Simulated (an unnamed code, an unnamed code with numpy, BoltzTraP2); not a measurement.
# TlBiTe2: deformation potentials from strained cells

What does a small strain do to the gap and valleys of TlBiTe2?

Calculated with the unnamed code; DFT PBEsol, scalar-relativistic, plane waves, PAW.

Report form: the programs' logs are mostly left out.

The database entry behind the starting cell has ideal inner coordinates that were not refined, so it need not match the best structure at ambient conditions.

**1. The structure**

It takes space group R-3m (No. 166, trigonal). Conventional cell: a = 4.527 Å, b = 4.527 Å, c = 23.118 Å, α = 90.00°, β = 90.00°, γ = 120.00°. Nearest to Tl lie 6 Te at 3.25 Å. Nearest to Bi lie 6 Te at 3.25 Å. Nearest to Te lie 3 Tl at 3.25 Å and 3 Bi at 3.25 Å. Farther neighbours and most contacts between anions are not listed.

**2. The cell as tabulated**

The cell keeps its given size, so that the results do not carry the functional's error in volume. The ions relax in it.

The input, input.yaml:

```yaml
crystal:
  lattice:
    - [2.263331, 1.306735, 7.705877]
    - [-2.263331, 1.306735, 7.705877]
    - [0.0, -2.613469, 7.705877]
  atoms:
    - { symbol: Tl, position: [1.0, 0.0, 0.0] }
    - { symbol: Bi, position: [0.5, 0.5, 0.5] }
    - { symbol: Te, position: [0.75, 0.75, 0.75] }
    - { symbol: Te, position: [0.25, 0.25, 0.25] }
kpoints:
  mp_grid: { grid: [9, 9, 9] }
hamiltonian:
  xc: pbesol
scf:
  occupations: { method: gaussian, width: 0.01 }
output:
  forces: true
  stress: true
  eigenvalues: true
  populations: true
  write_density: true
  write_potential: true
  elf: true
  volumetric_format: npy
relax:
  adjacent_minimum: "off"
  f_tol: 0.001
  max_steps: 60
```

Launch:

```bash
dft run input.yaml --threads 2 --pin off --max-ram 5120MiB --backend cpu --events-out ev --progress --plain --runs-dir out
```

The job ended after 38 s (2 threads of AMD EPYC 7R43, shared host; peak memory 0.71 GiB; 75 s of CPU time).

Step by step:

| step | energy less that of the first step (eV) | largest force component (eV/Å) |
| --- | --- | --- |
| 1 | 0.0000 | 0.7935 |
| 2 | -0.1365 | 0.1273 |
| 3 | -0.1396 | 0.0071 |
| 4 | -0.1396 | 0.0007 |

Forces are held to the 12 operations that the run works with; a distortion that breaks them can't arise in this run.

The atoms that moved most (Å):

| atom | dx | dy | dz | length |
| --- | --- | --- | --- | --- |
| Te3 | 0.000 | 0.000 | 0.170 | 0.170 |
| Te4 | 0.000 | 0.000 | -0.170 | 0.170 |

Final coordinates:

```xyz
4
Lattice="2.2633 1.3067 7.7059 -2.2633 1.3067 7.7059 0.0000 -2.6135 7.7059" Properties=species:S:1:pos:R:3 pbc="T T T"
Tl    2.2633    1.3067    7.7059
Bi    0.0000    0.0000   11.5588
Te    0.0000    0.0000   17.5084
Te    0.0000    0.0000    5.6092
```

Numbers from this step:

```yaml
free_energy: -37341.8022 eV
pressure: -0.4595 GPa
energy_per_atom: -9335.4505 eV
volume_per_atom: 34.19 Å³
vbm_k: 0.3333, 0.3333, 0.4444
cbm_k: 0, 0, 0
gap_on_the_ground_state_mesh: 0.1982 eV
direct_gap_on_the_ground_state_mesh: 0.2383 eV
```

The relaxation ends 35 meV an atom lower, with a largest force component of 7.2e-4 eV/Å.

**3. Curvature at the band edges**

Central differences along 13 directions give the curvature at each extremum. Two step lengths are used, which the caption names.

The input, input.yaml:

```yaml
crystal:
  lattice:
    - [2.2633309173, 1.3067348811, 7.7058769717]
    - [-2.2633309173, 1.3067348811, 7.7058769717]
    - [0.0, -2.6134692621, 7.7058770565]
  atoms:
    - { symbol: Tl, position: [1.0, 0.0, 0.0] }
    - { symbol: Bi, position: [0.5, 0.5, 0.5] }
    - { symbol: Te, position: [0.757362994, 0.757362994, 0.757362994] }
    - { symbol: Te, position: [0.242637006, 0.242637006, 0.242637006] }
kpoints:
  mp_grid: { grid: [9, 9, 9] }
hamiltonian:
  xc: pbesol
scf:
  occupations: { method: gaussian, width: 0.01 }
  n_extra_bands: 10
output:
  eigenvalues: true
  eigenstates:
    kpoints:
      - [0.0, 0.0, 0.0]
      - [0.002881762, -0.002881762, 0.0]
      - [0.001663787, 0.001663787, -0.003327572]
      - [0.009811427, 0.009811427, 0.009811427]
      - [0.003214188, -0.000861239, -0.002352949]
      - [0.000861239, -0.003214188, 0.002352949]
      - [0.008975441, 0.004900013, 0.006937727]
      - [-0.004900013, -0.008975441, -0.006937727]
      [... 204 more points cut here ...]
checkpoint:
  read: start.run
  write: ck
  compress: false
  write_wavefunctions: false
  write_every: 100000
```

Elapsed: 26 s, on 2 threads; peak memory 0.84 GiB; 51 s of CPU time.

Numbers from this step:

```
gap                             : 0.1756 eV
least direct gap at the extrema : 0.2383 eV
```

Principal masses from central differences at 0.008 and 0.03 1/Å; none where several bands meet, where no mass tensor could be fitted or where the gap at the point is too small for a parabola. Band extrema:

| band | point | k1 | k2 | k3 | valleys in the zone | degeneracy | E - E_VBM (eV) | direct gap there (eV) | m1 (m_e) | m2 (m_e) | m3 (m_e) | DOS mass of one valley (m_e) | conductivity mass (m_e) | non-parabolicity (1/eV) |
| --- | --- | --- | --- | --- | --- | --- | --- | --- | --- | --- | --- | --- | --- | --- |
| conduction | Γ | 0 | 0 | 0 | 1 | 1 | 0.1756 | 0.2383 | 0.0879 | 0.0879 | 0.0927 | 0.0895 | 0.0894 | 2.8 |
| conduction | F | 0 | -0.5 | -0.5 | 3 | 1 | 0.4742 | 0.7807 | 0.108 | 0.111 | 0.253 | 0.145 | 0.135 | 1.8 |
| valence | (0.33,0.33,0.46) | 0.3323 | 0.3323 | 0.4599 | 6 | 1 | 0 | 0.688 | 0.106 | 0.118 | 0.136 | 0.12 | 0.119 | 1.6 |
| valence | Γ | 0 | 0 | 0 | 1 | 1 | -0.0626 | 0.2383 | 0.0844 | 0.0844 | 0.108 | 0.0915 | 0.091 | 3.2 |

The refined gap is 0.176 eV, 23 meV under the value on the ground-state mesh, which misses an extremum. Spin–orbit coupling is left out, and with these heavy atoms it can move the edges and change the masses.

**4. Strained cell: uniform, +0.5 %**

Uniform scaling of the cell gives the volume potentials and the stiffness against it.

The cell differs from the one that the last finished run ended in (a 8.137 → 8.178 Å, b 8.137 → 8.178 Å, c 8.137 → 8.178 Å).

The input, input.yaml:

```yaml
crystal:
  lattice:
    - [2.2746475719, 1.3132685555, 7.7444063566]
    - [-2.2746475719, 1.3132685555, 7.7444063566]
    - [0.0, -2.6265366084, 7.7444064418]
  atoms:
    - { symbol: Tl, position: [1.0, 0.0, 0.0] }
    - { symbol: Bi, position: [0.5, 0.5, 0.5] }
    - { symbol: Te, position: [0.757362994, 0.757362994, 0.757362994] }
    - { symbol: Te, position: [0.242637006, 0.242637006, 0.242637006] }
kpoints:
  mp_grid: { grid: [9, 9, 9] }
hamiltonian:
  xc: pbesol
scf:
  occupations: { method: gaussian, width: 0.01 }
  n_extra_bands: 7
output:
  forces: true
  stress: true
  eigenvalues: true
  eigenstates:
    kpoints:
      - [0.0, 0.0, 0.0]
      - [0.0, 0.5, 0.5]
      - [0.5, 0.0, 0.5]
      - [0.5, 0.5, 0.0]
      - [-0.332316575, -0.332316575, -0.459883523]
      - [-0.332316575, -0.459883523, -0.332316575]
      - [-0.459883523, -0.332316575, -0.332316575]
  write_potential: true
  volumetric_format: npy
relax:
  adjacent_minimum: "off"
  f_tol: 0.002
  max_steps: 30
```

Wall time 33 s (2 threads); peak memory 0.72 GiB; 65 s of CPU time.

Step by step:

| step | energy less that of the first step (eV) | largest force component (eV/Å) |
| --- | --- | --- |
| 1 | 0.0000 | 0.0616 |
| 2 | -0.0006 | 0.0284 |
| 3 | -0.0008 | 0.0001 |
| 4 | -0.0008 | 0.0001 |

Forces are held to the 12 operations that the run works with; a distortion that breaks them can't arise in this run.

The atoms that moved most (Å):

| atom | dx | dy | dz | length |
| --- | --- | --- | --- | --- |
| Te4 | 0.000 | 0.000 | -0.012 | 0.012 |
| Te3 | 0.000 | 0.000 | 0.012 | 0.012 |

Final coordinates:

```cif
data_structure
_symmetry_space_group_name_H-M 'P 1'
_symmetry_Int_Tables_number 1
_cell_length_a 8.1777
_cell_length_b 8.1777
_cell_length_c 8.1777
_cell_angle_alpha 32.300
_cell_angle_beta 32.300
_cell_angle_gamma 32.300
_cell_volume 138.81
loop_
_atom_site_label
_atom_site_type_symbol
_atom_site_fract_x
_atom_site_fract_y
_atom_site_fract_z
_atom_site_occupancy
Tl1 Tl 0.00000 0.00000 0.00000 1
Bi2 Bi 0.50000 0.50000 0.50000 1
Te3 Te 0.75790 0.75790 0.75790 1
Te4 Te 0.24210 0.24210 0.24210 1
```

From the run's Fermi level; bands 1 to 30 are filled. Levels at the listed points:

| k1 | k2 | k3 | band 28 (eV) | band 29 (eV) | band 30 (eV) | band 31 (eV) | band 32 (eV) | band 33 (eV) |
| --- | --- | --- | --- | --- | --- | --- | --- | --- |
| 0 | 0 | 0 | -1.129 | -1.129 | -0.1638 | 0.1066 | 0.9247 | 0.9247 |
| 0 | 0.5 | 0.5 | -1.18 | -1.135 | -0.3973 | 0.4351 | 0.9156 | 1.248 |
| 0.5 | 0 | 0.5 | -1.18 | -1.135 | -0.3973 | 0.4351 | 0.9156 | 1.248 |
| 0.5 | 0.5 | 0 | -1.18 | -1.135 | -0.3973 | 0.4351 | 0.9156 | 1.248 |
| -0.3323 | -0.3323 | -0.4599 | -1.028 | -0.8294 | -0.0873 | 0.6272 | 1.143 | 1.154 |
| -0.3323 | -0.4599 | -0.3323 | -1.028 | -0.8294 | -0.0873 | 0.6272 | 1.143 | 1.154 |
| -0.4599 | -0.3323 | -0.3323 | -1.028 | -0.8294 | -0.0873 | 0.6272 | 1.143 | 1.154 |

The pressure is -0.94 GPa.

**5. Strained cell: uniform, -0.5 %**

The same strain reversed: the difference of the two runs gives the linear term.

The cell differs from the one that the last finished run ended in (a 8.178 → 8.096 Å, b 8.178 → 8.096 Å, c 8.178 → 8.096 Å).

Changes to input.yaml since step 4:

```diff
@@ -2,5 +2,5 @@
   lattice:
-    - [2.2746475719, 1.3132685555, 7.7444063566]
-    - [-2.2746475719, 1.3132685555, 7.7444063566]
-    - [0.0, -2.6265366084, 7.7444064418]
+    - [2.2520142628, 1.3002012067, 7.6673475869]
+    - [-2.2520142628, 1.3002012067, 7.6673475869]
+    - [0.0, -2.6004019158, 7.6673476712]
   atoms:
```

The job ended after 32 s (2 threads; peak memory 0.71 GiB).

Step by step:

| step | energy less that of the first step (eV) | largest force component (eV/Å) |
| --- | --- | --- |
| 1 | 0.0000 | 0.0630 |
| 2 | -0.0005 | 0.0350 |
| 3 | -0.0007 | 0.0001 |
| 4 | -0.0007 | 0.0001 |

The run keeps the 12 symmetry operations that it works with, so distortions that break them were not tested.

The atoms that moved most (Å):

| atom | dx | dy | dz | length |
| --- | --- | --- | --- | --- |
| Te3 | 0.000 | 0.000 | -0.012 | 0.012 |
| Te4 | 0.000 | 0.000 | 0.012 | 0.012 |

Final coordinates:

```
Tl Bi Te
1.0
     2.25201    1.30020    7.66735
    -2.25201    1.30020    7.66735
     0.00000   -2.60040    7.66735
Tl Bi Te
1 1 2
Cartesian
  2.2520 1.3002 7.6673
  0.0000 0.0000 11.5010
  0.0000 0.0000 17.4090
  0.0000 0.0000 5.5931
```

From the run's Fermi level; bands 1 to 30 are filled. Levels at the listed points:

| k1 | k2 | k3 | band 28 (eV) | band 29 (eV) | band 30 (eV) | band 31 (eV) | band 32 (eV) | band 33 (eV) |
| --- | --- | --- | --- | --- | --- | --- | --- | --- |
| 0 | 0 | 0 | -1.2 | -1.2 | -0.115 | 0.0897 | 0.8404 | 0.8404 |
| 0 | 0.5 | 0.5 | -1.282 | -1.224 | -0.3693 | 0.3581 | 0.813 | 1.13 |
| 0.5 | 0 | 0.5 | -1.282 | -1.224 | -0.3693 | 0.3581 | 0.813 | 1.13 |
| 0.5 | 0.5 | 0 | -1.282 | -1.224 | -0.3693 | 0.3581 | 0.813 | 1.13 |
| -0.3323 | -0.3323 | -0.4599 | -1.102 | -0.8719 | -0.0656 | 0.5943 | 1.065 | 1.112 |
| -0.3323 | -0.4599 | -0.3323 | -1.102 | -0.8719 | -0.0656 | 0.5943 | 1.065 | 1.112 |
| -0.4599 | -0.3323 | -0.3323 | -1.102 | -0.8719 | -0.0656 | 0.5943 | 1.065 | 1.112 |

The pressure is 0.06 GPa.

From the first step to the last the energy fell by 0.001 eV, and the largest move was 0.012 Å (Te3 and 1 other atom alike).

**6. Strained cell: along x, +0.5 %**

A stretch along x gives the potentials and stresses for that axis.

The cell differs from the one that the last finished run ended in (a 8.096 → 8.140 Å, b 8.096 → 8.140 Å, c 8.096 → 8.137 Å).

Changes to input.yaml since step 5:

```diff
@@ -2,5 +2,5 @@
   lattice:
-    - [2.2520142628, 1.3002012067, 7.6673475869]
-    - [-2.2520142628, 1.3002012067, 7.6673475869]
-    - [0.0, -2.6004019158, 7.6673476712]
+    - [2.2746475719, 1.3067348811, 7.7058769717]
+    - [-2.2746475719, 1.3067348811, 7.7058769717]
+    - [0.0, -2.6134692621, 7.7058770565]
   atoms:
```

The job ended after 64 s (2 threads; peak memory 1 GiB; 2.1 min of CPU time).

No atom moved by 0.005 Å in the relaxation.

From the run's Fermi level; bands 1 to 30 are filled. Levels at the listed points:

| k1 | k2 | k3 | band 28 (eV) | band 29 (eV) | band 30 (eV) | band 31 (eV) | band 32 (eV) | band 33 (eV) |
| --- | --- | --- | --- | --- | --- | --- | --- | --- |
| 0 | 0 | 0 | -1.163 | -1.145 | -0.1483 | 0.0949 | 0.8885 | 0.9007 |
| 0 | 0.5 | 0.5 | -1.201 | -1.153 | -0.3703 | 0.4258 | 0.8968 | 1.221 |
| 0.5 | 0 | 0.5 | -1.201 | -1.153 | -0.3703 | 0.4258 | 0.8968 | 1.221 |
| 0.5 | 0.5 | 0 | -1.207 | -1.178 | -0.3933 | 0.4009 | 0.8879 | 1.192 |
| -0.3323 | -0.3323 | -0.4599 | -1.063 | -0.8379 | -0.0798 | 0.5972 | 1.109 | 1.155 |
| -0.3323 | -0.4599 | -0.3323 | -1.048 | -0.8459 | -0.0736 | 0.6229 | 1.114 | 1.135 |
| -0.4599 | -0.3323 | -0.3323 | -1.048 | -0.8459 | -0.0736 | 0.6229 | 1.114 | 1.135 |

**7. Strained cell: along x, -0.5 %**

The cell differs from the one that the last finished run ended in (γ 32.5 → 32.1°; other edges change by under 0.2 %).

Changes to input.yaml since step 6:

```diff
@@ -2,4 +2,4 @@
   lattice:
-    - [2.2746475719, 1.3067348811, 7.7058769717]
-    - [-2.2746475719, 1.3067348811, 7.7058769717]
+    - [2.2520142628, 1.3067348811, 7.7058769717]
+    - [-2.2520142628, 1.3067348811, 7.7058769717]
     - [0.0, -2.6134692621, 7.7058770565]
```

Run time: 64 s. Hardware: 2 threads; peak memory 0.98 GiB.

Hardly anything moved in the relaxation; the energy changed by under 0.2 meV an atom.

From the run's Fermi level; bands 1 to 30 are filled. Levels at the listed points:

| k1 | k2 | k3 | band 28 (eV) | band 29 (eV) | band 30 (eV) | band 31 (eV) | band 32 (eV) | band 33 (eV) |
| --- | --- | --- | --- | --- | --- | --- | --- | --- |
| 0 | 0 | 0 | -1.186 | -1.167 | -0.1328 | 0.0987 | 0.8637 | 0.8756 |
| 0 | 0.5 | 0.5 | -1.263 | -1.209 | -0.3998 | 0.3657 | 0.83 | 1.156 |
| 0.5 | 0 | 0.5 | -1.263 | -1.209 | -0.3998 | 0.3657 | 0.83 | 1.156 |
| 0.5 | 0.5 | 0 | -1.258 | -1.183 | -0.375 | 0.3891 | 0.8416 | 1.186 |
| -0.3323 | -0.3323 | -0.4599 | -1.068 | -0.866 | -0.076 | 0.6226 | 1.098 | 1.109 |
| -0.3323 | -0.4599 | -0.3323 | -1.084 | -0.8564 | -0.0826 | 0.5958 | 1.086 | 1.137 |
| -0.4599 | -0.3323 | -0.3323 | -1.084 | -0.8564 | -0.0826 | 0.5958 | 1.086 | 1.137 |

**8. Strained cell: along z, +0.5 %**

A stretch along z gives the potentials and stresses for that axis.

The cell differs from the one that the last finished run ended in (a 8.134 → 8.173 Å, b 8.134 → 8.173 Å, c 8.137 → 8.173 Å).

Changes to input.yaml since step 7:

```diff
@@ -2,5 +2,5 @@
   lattice:
-    - [2.2520142628, 1.3067348811, 7.7058769717]
-    - [-2.2520142628, 1.3067348811, 7.7058769717]
-    - [0.0, -2.6134692621, 7.7058770565]
+    - [2.2633309173, 1.3067348811, 7.7444063566]
+    - [-2.2633309173, 1.3067348811, 7.7444063566]
+    - [0.0, -2.6134692621, 7.7444064418]
   atoms:
```

The job ended after 27 s (2 threads; peak memory 0.7 GiB; 53 s of CPU time).

From the run's Fermi level; bands 1 to 30 are filled. Levels at the listed points:

| k1 | k2 | k3 | band 28 (eV) | band 29 (eV) | band 30 (eV) | band 31 (eV) | band 32 (eV) | band 33 (eV) |
| --- | --- | --- | --- | --- | --- | --- | --- | --- |
| 0 | 0 | 0 | -1.149 | -1.149 | -0.1477 | 0.112 | 0.9014 | 0.9014 |
| 0 | 0.5 | 0.5 | -1.237 | -1.173 | -0.4097 | 0.3929 | 0.858 | 1.205 |
| 0.5 | 0 | 0.5 | -1.237 | -1.173 | -0.4097 | 0.3929 | 0.858 | 1.205 |
| 0.5 | 0.5 | 0 | -1.237 | -1.173 | -0.4097 | 0.3929 | 0.858 | 1.205 |
| -0.3323 | -0.3323 | -0.4599 | -1.052 | -0.8441 | -0.0915 | 0.619 | 1.12 | 1.145 |
| -0.3323 | -0.4599 | -0.3323 | -1.052 | -0.8441 | -0.0915 | 0.619 | 1.12 | 1.145 |
| -0.4599 | -0.3323 | -0.3323 | -1.052 | -0.8441 | -0.0915 | 0.619 | 1.12 | 1.145 |

**9. Strained cell: along z, -0.5 %**

The opposite sign, so that central differences cancel the even orders.

The cell differs from the one that the last finished run ended in (a 8.173 → 8.101 Å, b 8.173 → 8.101 Å, c 8.173 → 8.101 Å, α 32.2 → 32.4°, β 32.2 → 32.4°, γ 32.2 → 32.4°).

Changes to input.yaml since step 8:

```diff
@@ -2,5 +2,5 @@
   lattice:
-    - [2.2633309173, 1.3067348811, 7.7444063566]
-    - [-2.2633309173, 1.3067348811, 7.7444063566]
-    - [0.0, -2.6134692621, 7.7444064418]
+    - [2.2633309173, 1.3067348811, 7.6673475869]
+    - [-2.2633309173, 1.3067348811, 7.6673475869]
+    - [0.0, -2.6134692621, 7.6673476712]
   atoms:
```

Run time: 27 s. Hardware: 2 threads; peak memory 0.71 GiB; 54 s of CPU time.

From the run's Fermi level; bands 1 to 30 are filled. Levels at the listed points:

| k1 | k2 | k3 | band 28 (eV) | band 29 (eV) | band 30 (eV) | band 31 (eV) | band 32 (eV) | band 33 (eV) |
| --- | --- | --- | --- | --- | --- | --- | --- | --- |
| 0 | 0 | 0 | -1.179 | -1.179 | -0.1318 | 0.0853 | 0.8649 | 0.8649 |
| 0 | 0.5 | 0.5 | -1.223 | -1.185 | -0.3564 | 0.4018 | 0.8734 | 1.175 |
| 0.5 | 0 | 0.5 | -1.223 | -1.185 | -0.3564 | 0.4018 | 0.8734 | 1.175 |
| 0.5 | 0.5 | 0 | -1.223 | -1.185 | -0.3564 | 0.4018 | 0.8734 | 1.175 |
| -0.3323 | -0.3323 | -0.4599 | -1.076 | -0.8558 | -0.0624 | 0.6033 | 1.089 | 1.123 |
| -0.3323 | -0.4599 | -0.3323 | -1.076 | -0.8558 | -0.0624 | 0.6033 | 1.089 | 1.123 |
| -0.4599 | -0.3323 | -0.3323 | -1.076 | -0.8558 | -0.0624 | 0.6033 | 1.089 | 1.123 |

**10. Deformation potentials**

Levels of different cells share no zero. Differences between bands need none; single edges are taken against a deep semicore band.

This step: DFT PBEsol, scalar-relativistic, plane waves, PAW (unnamed code with numpy post-processing).

This step gave:

```yaml
modulus_for_uniform_scaling_voigt: 33.2 GPa
conduction_volume_potential: -3.099 eV, from the deepest semicore band
valence_volume_potential: -4.384 eV, from the deepest semicore band
longitudinal_constants: 65.3, 65.3, 41.3 GPa, along x, y and z of the run's Cartesian frame, ions relaxed
effective_acoustic_potentials: 3.69, 4.46 eV, electrons and holes, as the scattering model takes them: the volume part, with a shear part where a uniaxial potential or b and d were obtained; below cubic symmetry the r.m.s. over the strain directions that were run, each counted once
bulk_modulus: 32.4 GPa
volume_deformation_potential_of_the_gap: 1.286 eV, dE_gap/dlnV
pressure_coefficient_of_the_gap: -69.7 meV/GPa
```

Central differences at +-0.005; hydro per unit volume strain; mean over a degenerate set; potential at the nuclei: smooth potential under a Gaussian of 0.2 Å, mean over atoms; neither reference gives absolute potentials. Deformation, by row:

| strain | band | point | kx (Å⁻¹) | ky (Å⁻¹) | kz (Å⁻¹) | dE/d(strain), from the electrostatic potential at the nuclei (eV) | the same from the deepest semicore band (eV) | lowest branch less the mean (eV) | highest branch less the mean (eV) |
| --- | --- | --- | --- | --- | --- | --- | --- | --- | --- |
| hydro | conduction | Γ | 0 | 0 | 0 | - | -3.099 | - | - |
| hydro | conduction | F | 0.694 | 0.401 | -0.272 | - | -1.097 | - | - |
| hydro | valence | (0.33,0.33,0.46) | 0 | 0.204 | -0.306 | - | -4.384 | - | - |
| xx | conduction | Γ | 0 | 0 | 0 | - | -5.123 | - | - |
| xx | conduction | F | 0.694 | 0.401 | -0.272 | - | 1.272 | - | - |
| xx | conduction | F | 0 | -0.801 | -0.272 | - | -3.559 | - | - |
| xx | valence | (0.33,0.33,0.46) | 0 | 0.204 | -0.306 | - | -5.124 | - | - |
| xx | valence | (0.33,0.33,0.46) | 0.177 | -0.102 | -0.306 | - | -3.843 | - | - |
| zz | conduction | Γ | 0 | 0 | 0 | - | 0.962 | - | - |
| zz | conduction | F | 0.694 | 0.401 | -0.272 | - | -2.6 | - | - |
| zz | valence | (0.33,0.33,0.46) | 0 | 0.204 | -0.306 | - | -4.612 | - | - |

One per cent more volume, by uniform scaling, moves the gap of 0.18 eV by +13 meV.

**11. Summary of results**

```json
{"modulus for uniform scaling (Voigt)": "33.2 GPa", "conduction volume potential": "-3.099 eV, from the deepest semicore band", "valence volume potential": "-4.384 eV, from the deepest semicore band", "longitudinal constants": "65.3, 65.3, 41.3 GPa, along x, y and z of the run's Cartesian frame, ions relaxed", "effective acoustic potentials": "3.69, 4.46 eV, electrons and holes, as the scattering model takes them: the volume part, with a shear part where a uniaxial potential or b and d were obtained; below cubic symmetry the r.m.s. over the strain directions that were run, each counted once", "bulk modulus": "32.4 GPa", "volume deformation potential of the gap": "1.286 eV, dE_gap/dlnV", "pressure coefficient of the gap": "-69.7 meV/GPa"}
```

What this shows: The gap changes by 1.29 eV per unit of uniform volume strain, and by -70 meV per GPa of hydrostatic pressure. Uniform shrinking of the cell narrows the gap. Pressure strains the axes unevenly, so the pressure coefficient follows from the strain along each axis and is not the volume potential over the bulk modulus. Differences between bands need no reference. Shifts of a single edge depend on the reference, and the one used here is not absolute. Spin–orbit coupling is left out, which can shift and split bands of the heavier elements. Below cubic symmetry pressure strains the axes unequally, so the pressure coefficient is built from the potentials along the axes and differs from −a/B.

[Launcher and loader lines and one remark on files are left out of these logs.]

[Logs are printed without paths, hosts, clocks, repeated set-up lines and the standing remarks that a program may print on its own settings, such as how far it seeks lower states.]

[Hosts, paths, dates, database ids (printed as entryN), source tags and the programs' standing remarks are cut or masked in the printed files.]
